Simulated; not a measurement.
# Collinear magnetic orders of NaGdS2

A self-consistent run ends on one state, which hangs on the start. Several orders of NaGdS2 are therefore started and their energies compared.

Main program and level: unnamed code; PBEsol with U = 6 eV on Gd f; plane-wave spin-polarised DFT, collinear, default PAW files, self-consistent single point.

**1. The starting structure**

It takes space group R-3m (No. 166, trigonal). Conventional cell: a = 4.014 Å, b = 4.014 Å, c = 19.878 Å, α = 90.00°, β = 90.00°, γ = 120.00°. Na has 6 S at 2.93 Å nearest. Nearest to Gd lie 6 S at 2.77 Å. S has 3 Gd at 2.77 Å and 3 Na at 2.93 Å nearest. Farther neighbours and most contacts between anions are not listed.

**2. Order 1, typed as ferro +**

The first start has every moment pointing the same way.

Contents of input.yaml:

```yaml
crystal:
  lattice:
    - [2.0069, 1.1586842552, 6.626]
    - [-2.0069, 1.1586842552, 6.626]
    - [0.0, -2.3173685105, 6.626]
  atoms:
    - { symbol: Na, position: [0.0, 0.0, 0.0] }
    - { symbol: Gd, position: [0.5, 0.5, 0.5], spin: 7.0 }
    - { symbol: S, position: [0.24332, 0.24332, 0.24332] }
    - { symbol: S, position: [0.75668, 0.75668, 0.75668] }
magnetization:
  spin_polarized: true
kpoints:
  mp_grid: { grid: [10, 10, 10] }
hamiltonian:
  xc: pbesol
  hubbard: { sites: [{ species: Gd, l: f, u_eff: 6.0 }] }
scf:
  occupations: { method: fermi_dirac, width: 0.02 }
  lower_state_search: "off"
checkpoint:
  write: ground.run
  compress: false
  write_wavefunctions: false
  write_every: 100000
```

Launch:

```console
$ dft run input.yaml --threads 2 --pin off --max-ram 5120MiB --backend cpu --events-out ev --progress --plain --runs-dir out
```

Then come: order 2, typed as antiferro q=(0,0,1/2) +−; energies of the orders. Settings of the main run: cutoff 420 eV, 10×10×10 k-mesh, Fermi-Dirac occupations, smearing width 0.02 eV, search for lower states off, start orbitals atoms.

In doubt: couplings from runs with rigid moments are approximate, which bears on exchange couplings and what follows from them.

**Question.** What will these runs give for the largest site moment in that state?

Of the runs that finished, the antiferromagnetic state from the start «antiferro q=(0,0,1/2) +−» lies lowest, with moments up to 6.98 μB, 0.50 meV a magnetic atom below the next, a ferromagnetic state. The two lowest states lie so close that the mesh, the functional or spin–orbit coupling could swap them. The moments on Gd change by no more than 1 % between the orders, so they keep their size.

* lowest state found: antiferromagnetic (started as antiferro q=(0,0,1/2) +−)
* largest site moment in that state: 6.98 μB
* net moment a cell in that state: 0 μB
* next state: ferromagnetic, 0.496 meV a magnetic atom higher

A coupling run on the lowest state with moments reads a negative rotation (-0.13 meV a cell at q = (0.20, -0.50, -0.40) of its cell, a point of a coarse mesh), so another order, collinear or not, may lie lower; for orders in the ranking the self-consistent energies outweigh this reading.

Measured cost of this study's runs, whether or not they are used above (PBEsol+U, spin-polarised, NaGdS2, cutoff 420 eV), all on 2 threads of Arm Neoverse V2, shared host:

| run | atoms | k-mesh | wall time |
| --- | --- | --- | --- |
| SCF | 4 | 10×10×10 | 17 s |
| SCF | 8 | 10×10×5 | 47 s |
| SCF, exchange couplings and bands, from a saved state | 8 | 10×10×5 | 8.3 min |

Each time is that of one step. Some steps read the files of earlier runs, which need not all be listed here.

[Logs and program files are shortened in this print: banners, set-up blocks, solver, clock and traceback lines can be left out without a mark of their own.]

[Logs are printed without paths, hosts, clocks, repeated set-up lines and the standing remarks that a program may print on its own settings, such as how far it seeks lower states.]

[Hosts, paths, dates, database ids (printed as entryN), source tags and the programs' standing remarks are cut or masked in the printed files.]

[Where a cell is said to come from a database of computed structures, the database is the Materials Project.]
